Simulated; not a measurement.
# The (211) face of fcc Sr (16-atom slab): surface electronic structure, part 2 of 4

Wanted: the bands by layer, the work function or ionisation potential, and valence spectra of the (211) face of fcc Sr (16-atom slab).

DFT, PBEsol, plane-wave PAW, default files, scalar-relativistic (the session's first sound run).

So far, work function, upper face (eV): step 3 (relaxation) 2.52.

## (4) Bands by layer

This is the main run. States are solved along the surface zone's path and weighed by where they lie along the normal, since photoemission sees the top layers.

input.yaml reads:

```yaml
crystal:
  lattice:
    - [4.3025326315, 0.0, 0.0]
    - [-8.605065263, 10.5390095488, 0.0]
    - [0.0, 0.0, 31.6305127974]
  atoms:
    - { symbol: Sr, position: [0.0355910291, 0.0177955146, 0.7807588992] }
    - { symbol: Sr, position: [0.878536709, 0.6892683545, 0.7453122565] }
    - { symbol: Sr, position: [0.7012383309, 0.3506191654, 0.7096650903] }
    - { symbol: Sr, position: [0.5370936279, 0.018546814, 0.6710720769] }
    - { symbol: Sr, position: [0.3703159267, 0.6851579633, 0.6339106934] }
    - { symbol: Sr, position: [0.2083333337, 0.3541666668, 0.598167408] }
    - { symbol: Sr, position: [0.0416666667, 0.0208333333, 0.558900445] }
    - { symbol: Sr, position: [0.8749999997, 0.6874999998, 0.519633482] }
    - { symbol: Sr, position: [0.7083333337, 0.3541666668, 0.480366518] }
    - { symbol: Sr, position: [0.5416666667, 0.0208333333, 0.441099555] }
    - { symbol: Sr, position: [0.3749999997, 0.6874999998, 0.401832592] }
    - { symbol: Sr, position: [0.2130174067, 0.3565087033, 0.3660893066] }
    - { symbol: Sr, position: [0.0462397054, 0.0231198527, 0.3289279231] }
    - { symbol: Sr, position: [0.8820950024, 0.6910475012, 0.2903349097] }
    - { symbol: Sr, position: [0.7047966244, 0.3523983122, 0.2546877435] }
    - { symbol: Sr, position: [0.5477423042, 0.0238711521, 0.2192411008] }
kpoints:
  mp_grid: { grid: [12, 12, 1] }
scf:
  occupations: { method: fermi_dirac, width: 0.05 }
  n_extra_bands: 47
hamiltonian:
  xc: pbesol
  pseudopotentials: { kind: paw }
output:
  forces: true
  write_potential: true
  volumetric_format: []
  dos:
    projected: true
    de: 0.05
    e_range: [-30, 12]
    method: { smearing: { sigma: 0.15, scheme: gaussian } }
  eigenstates:
    kpoints:
      - [0.5, 0.0, 0.0]
      - [0.45, 0.0, 0.0]
      - [0.4, 0.0, 0.0]
      - [0.35, 0.0, 0.0]
      - [0.3, 0.0, 0.0]
      - [0.25, 0.0, 0.0]
      # [... 27 more points ...]
      - [0.375, -0.375, 0.0]
      - [0.4375, -0.4375, 0.0]
    e_range: [-8.0, 4.0]
    unfold:
      supercell_matrix: [[1, 0, 0], [0, 1, 0], [0, 0, 1]]
      layers:
        axis: 3
        edges: [0.092781, 0.309631, 0.409609, 0.590391, 0.690368, 0.907217]
```

Run with:

```console
$ dft run input.yaml --threads 4 --pin off --max-ram 14336MiB --backend cpu --events-out ev --progress --plain --runs-dir out
```

Numbers of over 12 decimals in the logs are rounded to 6 here.

What it wrote:

```text
[...]
Crystal: 16 atoms, lattice volume = 1434.268 Å³
Basis set: ecut = 420 eV, 27945 PW (Γ), exchange–correlation on 60×192×432 points (8 copies of the dense FFT grid, shifted against one another)
Bands: 127, of which v1, the nominal top of the filled ones, is band 80 counted from 1 (79 counted from 0)
Symmetry: 4 space group operations
[...]
k-points: 49 of 144
[...]
SCF iter   1: F=—  HF=-55873.189894 eV  |F-HF|=—  |Δ(HF+E_count)|=         —  Δρ=2.97e-3  dr2=9.36e0  ethr=1.77e-3  ⟨swp⟩=12.1  Hψ=41466  notcnv=0  defer=386
[...]
SCF iter   8: F=-55872.975535 eV  HF=-55872.975535 eV  |F-HF|=4.98e-8  |Δ(HF+E_count)|=   8.30e-8  Δρ=1.21e-6  dr2=7.79e-8  ethr=6.25e-11  ⟨swp⟩=24.3  Hψ=68181  notcnv=0
SCF 1 converged in 8 iterations: F = -55872.975535 eV  dr2 = 7.79e-8
[...]
SCF converged after 8 iterations
Free energy (F): -55872.975535 eV
[...]
Internal energy: -55872.808951 eV  (E = F + TS)
E sigma→0 (E₀):  -55872.892243 eV
Entropy (-TS):   -0.166584 eV (-10.411 meV/atom)
Fermi energy:    2.165710 eV
[...]
--- Forces (eV/Å), atoms counted from 1 ---
  atom   1  Sr     0.00000000    -0.00991795    -0.00318754
  atom   2  Sr     0.00000000    -0.00044103    -0.00572702
  atom   3  Sr     0.00000000    -0.00781500     0.01003657
  atom   4  Sr     0.00000000    -0.00423962     0.02007599
  atom   5  Sr     0.00000000     0.00354566     0.01015055
  atom   6  Sr     0.00000000    -0.00427896    -0.14604263
  atom   7  Sr     0.00000000     0.01954638    -0.10719297
  atom   8  Sr     0.00000000    -0.00186651    -0.06112955
  atom   9  Sr     0.00000000     0.00186651     0.06112955
  atom  10  Sr     0.00000000    -0.01954638     0.10719297
  atom  11  Sr     0.00000000     0.00427896     0.14604263
  atom  12  Sr     0.00000000    -0.00354566    -0.01015055
  atom  13  Sr     0.00000000     0.00423962    -0.02007599
  atom  14  Sr     0.00000000     0.00781500    -0.01003657
  atom  15  Sr     0.00000000     0.00044103     0.00572702
  atom  16  Sr     0.00000000     0.00991795     0.00318754
  max |Σ_I F_I| component: 4.55e-17 eV/Å
--- Band table (eV; the first three rows and the last of 49) ---
  k-point 0: bands = [... 76 lower, 1.2106, 1.2892, 1.4331, 1.4860, 2.2874, 2.3048, 2.4815, 2.4932, ... 43 higher]
  k-point 1: bands = [... 76 lower, 1.1651, 1.3343, 1.4304, 1.5568, 2.2861, 2.3048, 2.4754, 2.4924, ... 43 higher]
  k-point 2: bands = [... 76 lower, 1.1817, 1.3145, 1.5381, 1.6698, 2.2812, 2.3048, 2.4552, 2.4885, ... 43 higher]
  k-point 48: bands = [... 76 lower, 1.9255, 1.9255, 2.1862, 2.1862, 2.2913, 2.2913, 2.4386, 2.4386, ... 43 higher]
```

Elapsed: 5.1 min, on 4 threads of Arm Neoverse V2, shared host; peak memory 7.7 GiB; 20 min of CPU time.

This step gave:

* free energy: -55872.9755 eV
* energy at zero smearing: -55872.8922 eV
* smearing term TS: 0.1666 eV
* Fermi energy: 2.166 eV
* share of occupied states in no projected shell: 0.0549 of the occupied states in the window
* DOS at the Fermi level: 20.92 states/eV/cell
* work function, upper face: 2.523 eV
* work function, lower face: 2.523 eV

A(k,E), total over k along the path and E. Zero: Fermi level.

Ten even steps from '0' (0.1 eV⁻¹) to '9' (22.1 eV⁻¹), each cell a mean:
```
455666799998655545677899865566
555556665666554445566655665555
655566666555555566666666666555
778876666555778898766666678877
888876665555998877765665667899
556654322244555554444322234665
654332222222445433322222223344
332222222222543332222222222235
222211222222222222112222222222
011211122211001111111122222210
000122111111000111221111111100
000011111111000001121111111000
000000111111000000000111100000
000000000000000000000000000000
000000000000000000000000000000
000000000000000000000000000000
000000000000000000000000000000
000000000000000000000000000000
000000000000000000000000000000
000000000000000000000000000000
000000000000000000000000000000
000000000000000000000000000000
```
Columns: k along the path (Å⁻¹) from 0 to 3.18 (not evenly spaced); rows upwards: E (eV) from -7.7 to 2.44.

A(k,E), top over k along the path and E. Zero: Fermi level.

Ten even steps from '_' (0.01 eV⁻¹) to '@' (4.45 eV⁻¹), each cell a mean:
```
############%%%%%%@@@@@@########****####%%%%%%%%%%##**######
##******######********************########********####******
**********************************************######********
##%%%%%%##########******####%%%%@@%%%%############%%%%%%%%##
@@%%%%%%%%##**********##@@@@%%%%########**********####%%@@@@
++++**++====--------====++++++++++========----::----==++++++
++++----::::::::::::::::========----::::::::::::::::----====
----::::::::::::::::::::==--------::::::::::::----::::::--==
....::::::::::::::::::....::::..::::::..::::::::::::::::::..
____..::::::::::::::....____........::::::::::::::::::....__
______..::::........::..________......::::............______
__________..............____________................________
______________........______________________....____________
____________________________________________________________
____________________________________________________________
____________________________________________________________
____________________________________________________________
____________________________________________________________
____________________________________________________________
____________________________________________________________
____________________________________________________________
____________________________________________________________
```
Columns: k along the path (Å⁻¹) from 0 to 3.18 (not evenly spaced); rows upwards: E (eV) from -7.7 to 2.44.

A(k,E), middle over k along the path and E. Zero: Fermi level.

Ten even steps from '0' (0.02 eV⁻¹) to '9' (6.06 eV⁻¹), each cell a mean:
```
234555689988543333566799744445
333445555555333333455555554333
655566655555445566666555666544
788876666545888998765566678888
888765555545998877655555567899
666654322235565544454322234665
654333222222445433322222233344
442222233223543333222233332235
222211222222222222111222222232
011221122211011112211122222210
001122211111000111211211111100
000011111121000001122111111000
000000111111000000001111110000
000000000000000000000000000000
000000000000000000000000000000
000000000000000000000000000000
000000000000000000000000000000
000000000000000000000000000000
000000000000000000000000000000
000000000000000000000000000000
000000000000000000000000000000
000000000000000000000000000000
```
Columns: k along the path (Å⁻¹) from 0 to 3.18 (not evenly spaced); rows upwards: E (eV) from -7.7 to 2.44.

Peaks of A(k,E) at the labelled points: for each region the eleven nearest the zero at most, each over 6 % of that point's highest, and the highest may be left out; weight and spread sum the levels within three half widths or 0.3 eV, so near peaks share levels. Peaks of the spectral function, the first 40 of 87 rows:

```csv
point,weight on,E (eV),A (1/eV),weight near the peak,rms spread of levels (eV)
"(½,0)",total,-1.24,8.207,6,0.18
"(½,0)",total,-0.52,15.48,14,0.28
"(½,0)",total,0.34,19.46,18,0.224
"(½,0)",total,0.94,16.18,22,0.374
"(½,0)",total,1.44,14.44,16,0.295
"(½,0)",total,2.12,11.13,14,0.355
"(½,0)",top,-0.44,2.87,2.981,0.332
"(½,0)",top,0.52,4.326,4.974,0.296
"(½,0)",top,1.78,3.292,4.053,0.304
"(½,0)",top,2.12,3.849,4.306,0.309
"(½,0)",middle,-1.32,2.392,1.861,0.199
"(½,0)",middle,-0.56,4.384,3.537,0.196
"(½,0)",middle,0.32,5.539,4.499,0.198
"(½,0)",middle,0.96,5.13,5.44,0.314
"(½,0)",middle,1.38,4.118,4.772,0.257
Γ,total,-3.36,2.899,3,0.3
Γ,total,-2.86,2.789,3,0.417
Γ,total,-1.82,7.151,8,0.309
Γ,total,-1.36,6.493,8,0.348
Γ,total,-0.88,7.02,7,0.264
Γ,total,0.7,15.01,19,0.332
Γ,total,1.14,14.13,17,0.309
Γ,total,2.34,25.47,23,0.215
Γ,top,-3.32,0.557,0.582,0.282
Γ,top,-2.86,0.667,0.753,0.406
Γ,top,-1.78,1.362,1.527,0.33
Γ,top,-1.36,1.443,1.724,0.334
Γ,top,-0.94,1.387,1.437,0.26
Γ,top,0.4,3.264,3.135,0.244
Γ,top,1.06,3.415,4.057,0.319
Γ,top,2.3,4.394,4.139,0.22
Γ,middle,-3.58,0.903,0.54,0.097
Γ,middle,-2.86,0.861,0.674,0.346
Γ,middle,-2.04,2.092,1.636,0.191
Γ,middle,-1.36,1.899,2.056,0.324
Γ,middle,-0.86,2.084,2.122,0.27
Γ,middle,0.72,4.405,4.75,0.313
Γ,middle,1.16,3.664,5.075,0.35
Γ,middle,2.36,7.022,5.743,0.174
"(0,½)",total,-2.96,5.421,6,0.29
```

The DOS has structure finer than the step of the table below, so its rows give means over 1 eV, whole bins alone (the curve runs from -21.1 to 2.17 eV). Peaks (eV: height): total -18.5: 180, 0.5: 43.5; Sr 4d* 0.5: 42.3; Sr 5s -0.8: 11.8; Sr 5p -1.3: 0.110; Sr 4p -18.5: 180.

* holds the states left over by the projection beside any projected weight of its own. DOS against E, zero at the Fermi level; means over each step; values in states/eV/cell:

```csv
E (eV),total,Sr 4d*,Sr 5s,Sr 5p,Sr 4p
-20,0.0189,0,4.0e-5,0,0.0189
-19,62.5,0,0.173,0,62.3
-18,33.5,0,0.0717,0,33.4
-17,0,0,0,0,0
-16,0,0,0,0,0
-15,0,0,0,0,0
-14,0,0,0,0,0
-13,0,0,0,0,0
-12,0,0,0,0,0
-11,0,0,0,0,0
-10,0,0,0,0,0
-9,0,0,0,0,0
-8,0,0,0,0,0
-7,0,0,0,0,0
-6,0,0,0,0,0
-5,0,0,0,0,0
-4,0.160,2.1e-4,0.159,5.3e-4,0
-3,3.47,0.0228,3.41,0.0361,0
-2,7.37,0.269,7.00,0.0948,0
-1,13.6,2.48,11.0,0.0829,0
0,24.9,20.5,4.32,0.0162,0
1,34.3,33.6,0.686,0.00661,0
```

Simulated valence spectra by photon energy, shown to 13 eV, since a deeper line would dwarf them at some energies; the 100 % can be that line's tail at the edge; this run's widths, added to any smearing of the DOS itself: Gaussian 0.15 eV, Lorentzian 0.1 eV. Table of intensity by binding energy, zero at the Fermi level; values in % of the maximum within 13 eV:

```csv
binding energy (eV),21.2 eV,40.8 eV,1486.7 eV,8047.8 eV
-1.0,0.774,0.992,1.38,1.06
-0.5,2.34,2.63,3.18,2.17
0.0,71.3,70.6,66.1,26.7
0.5,62.0,71.5,99.3,86.8
1.0,28.0,41.2,83.4,97.7
1.5,10.7,22.4,59.0,78.2
2.0,4.31,13.5,42.7,60.0
2.5,1.97,8.81,31.0,44.7
3.0,0.963,5.36,20.4,29.8
3.5,0.388,2.04,8.29,11.9
4.0,0.140,0.529,1.31,1.43
4.5,0.0987,0.425,0.923,0.848
5.0,0.0755,0.394,0.816,0.675
5.5,0.0600,0.385,0.780,0.599
6.0,0.0490,0.389,0.778,0.565
6.5,0.0408,0.402,0.798,0.555
7.0,0.0345,0.421,0.834,0.562
7.5,0.0296,0.447,0.883,0.581
8.0,0.0257,0.479,0.947,0.611
8.5,0.0225,0.519,1.02,0.651
9.0,0.0199,0.566,1.12,0.703
9.5,0.0177,0.623,1.23,0.767
10.0,0.0159,0.690,1.37,0.845
10.5,0.0143,0.772,1.53,0.940
11.0,0.0130,0.870,1.73,1.06
11.5,-,0.991,1.97,1.20
12.0,-,1.14,2.27,1.38
12.5,-,1.33,2.65,1.61
```

Maxima picked by a test of local sharpness, so broad peaks and shoulders can be missing; peaks within 0.45 eV of a curve's cut are left out. Valence peaks, by row:

```csv
photon energy (eV),binding energy (eV),height (% of the maximum within 13 eV),main shell,its share (%)
21.2,0.1,100,Sr 4d*,99.38
40.8,18.6,3249,Sr 4p,99.99
40.8,0.1,100,Sr 4d*,93.65
1487,18.5,8843,Sr 4p,99.98
1487,0.55,99.8,Sr 5s,57.83
1487,0.15,100,Sr 4d*,70.86
8048,18.5,5403,Sr 4p,99.94
8048,0.85,100,Sr 5s,96.98
```

The planar mean, electrostatic potential oscillates, so the rows of the table below give means over windows of 1.17 Å about each position, cut where the curve ends. Its first 14 maxima inside the range that stand out by 2 % of the span (Å: eV): 7.5: -4.02, 8.6: -3.89, 9.8: -3.10, 11.0: -3.40, 12.2: -3.74, 13.3: -2.98, 14.6: -3.00, 15.8: -2.96, 17.0: -3.00, 18.3: -2.98, 19.5: -3.74, 20.6: -3.40, 21.8: -3.10, 23.0: -3.89. Its first 14 minima: 7.0: -4.77, 8.1: -5.34, 9.2: -4.93, 10.4: -4.83, 11.6: -5.01, 12.7: -4.91, 13.9: -4.72, 15.2: -4.74, 16.4: -4.74, 17.7: -4.72, 18.9: -4.91, 20.1: -5.01, 21.2: -4.83, 22.4: -4.93.

From the Fermi level. Table of planar mean, electrostatic potential by z; means over each step:

```csv
z (Å),"planar mean, electrostatic potential (eV)"
0.58,2.52
1.75,2.52
2.92,2.51
4.09,2.44
5.26,1.93
6.43,-1.74
7.60,-4.63
8.77,-4.49
9.95,-3.97
11.11,-4.19
12.29,-4.37
13.45,-3.87
14.62,-3.82
15.79,-3.83
16.96,-3.82
18.13,-3.87
19.30,-4.36
20.48,-4.20
21.64,-3.98
22.81,-4.47
23.98,-4.64
25.16,-1.93
26.32,1.88
27.49,2.44
28.66,2.51
29.84,2.52
31.00,2.52
```

The broadened DOS, unweighted empty DOS by E, zero at the Fermi level; read off at these points:

```csv
E (eV),"broadened DOS, unweighted empty DOS (states/eV/cell)"
-0.93,1.9e-4
-0.82,0.00144
-0.72,0.00882
-0.62,0.0442
-0.53,0.182
-0.42,0.616
-0.33,1.73
-0.23,4.07
-0.12,8.08
-0.03,13.8
0.07,20.4
0.17,27.0
0.28,32.6
0.38,36.5
0.47,38.6
0.57,39.4
0.68,39.3
0.78,38.5
0.88,37.4
0.97,35.7
1.07,33.6
1.18,31.2
1.27,28.8
1.38,26.9
1.48,25.5
1.57,24.8
```

Recipe: projected DOS times atomic cross section and asymmetry factor (unpolarised light, 54.7° from the beam), occupied states only, Fermi edge at 20 K, a Lorentzian width of 0.1 eV growing by 0 eV per eV of binding energy, and a resolution of 0.15 eV. Each atom is damped by exp[−depth/(λ cos θ)], θ = 30° from the normal, λ from the universal curve. Curves are cut 10 eV under the photon energy, above any shell that the free atom's threshold puts out of reach, or at the lower edge of the window: 11.2 eV at 21.2 eV, 21.1 eV at 40.8 eV, 21.1 eV at 1486.7 eV and 21.1 eV at 8047.8 eV. A star in tables and legends marks shells that hold the states left over by the projection (5.5 % of the filled ones), a stand-in for orbitals that the files don't project on. Matrix elements of the solid and inelastic losses aren't modelled, nor non-dipole terms, which matter above 3 keV.

Share of each shell in the spectrum's area (%), by photon energy:

```csv
shell,21.2 eV,40.8 eV,1486.7 eV,8047.8 eV
Sr 5s,4.1,1.1,2.3,5.6
Sr 4p,0.0,96.5,96.7,94.3
Sr 4d*,95.8,2.4,1.0,0.2
```

Regions along c: top from 21.8 to 28.7 Å, middle from 13.0 to 18.7 Å.

States with weight above 0.08 nearest the zero at (½,0) of the zone, within the window kept, -1.4 to 2.5 eV (levels that the program groups as degenerate share a row):

```csv
E (eV),"weight, total","weight, top","weight, middle"
-0.53,2.00,0.36,0.31
-0.38,2.00,0.34,0.73
-0.36,2.00,0.49,0.41
0.05,2.00,0.40,0.62
0.11,2.00,0.32,0.61
0.23,2.00,0.51,0.50
0.30,2.00,0.34,0.48
0.35,2.00,0.10,1.08
0.44,2.00,0.46,0.45
0.52,2.00,0.84,0.07
```

States with weight above 0.08 nearest the zero at (½,½) of the zone, within the window kept, -1.4 to 2.5 eV (levels that the program groups as degenerate share a row):

```csv
E (eV),"weight, total","weight, top","weight, middle"
-0.24,2.00,0.41,0.75
0.02,2.00,0.54,0.44
0.13,2.00,0.25,0.83
0.27,2.00,0.53,0.33
0.34,2.00,0.48,0.26
0.38,2.00,0.22,0.70
0.44,2.00,0.41,0.61
0.49,2.00,0.20,1.01
0.53,2.00,0.34,0.40
0.55,2.00,0.58,0.23
```

The largest force component on a free atom is 0.020 eV/Å, so the atoms are at rest for these settings too. At the Fermi level the DOS is 20.92 states/eV a cell.

(Part 2 of 4 ends here.)

[Logs are printed without paths, hosts, clocks, repeated set-up lines and the standing remarks that a program may print on its own settings, such as how far it seeks lower states.]

[Hosts, paths, dates, database ids (printed as entryN), source tags and the programs' standing remarks are cut or masked in the printed files.]

[Maps of the electrostatic potential energy from the program leave out the sawtooth potential of an applied field or a dipole correction, so their vacuum need not be flat; work functions include it.]
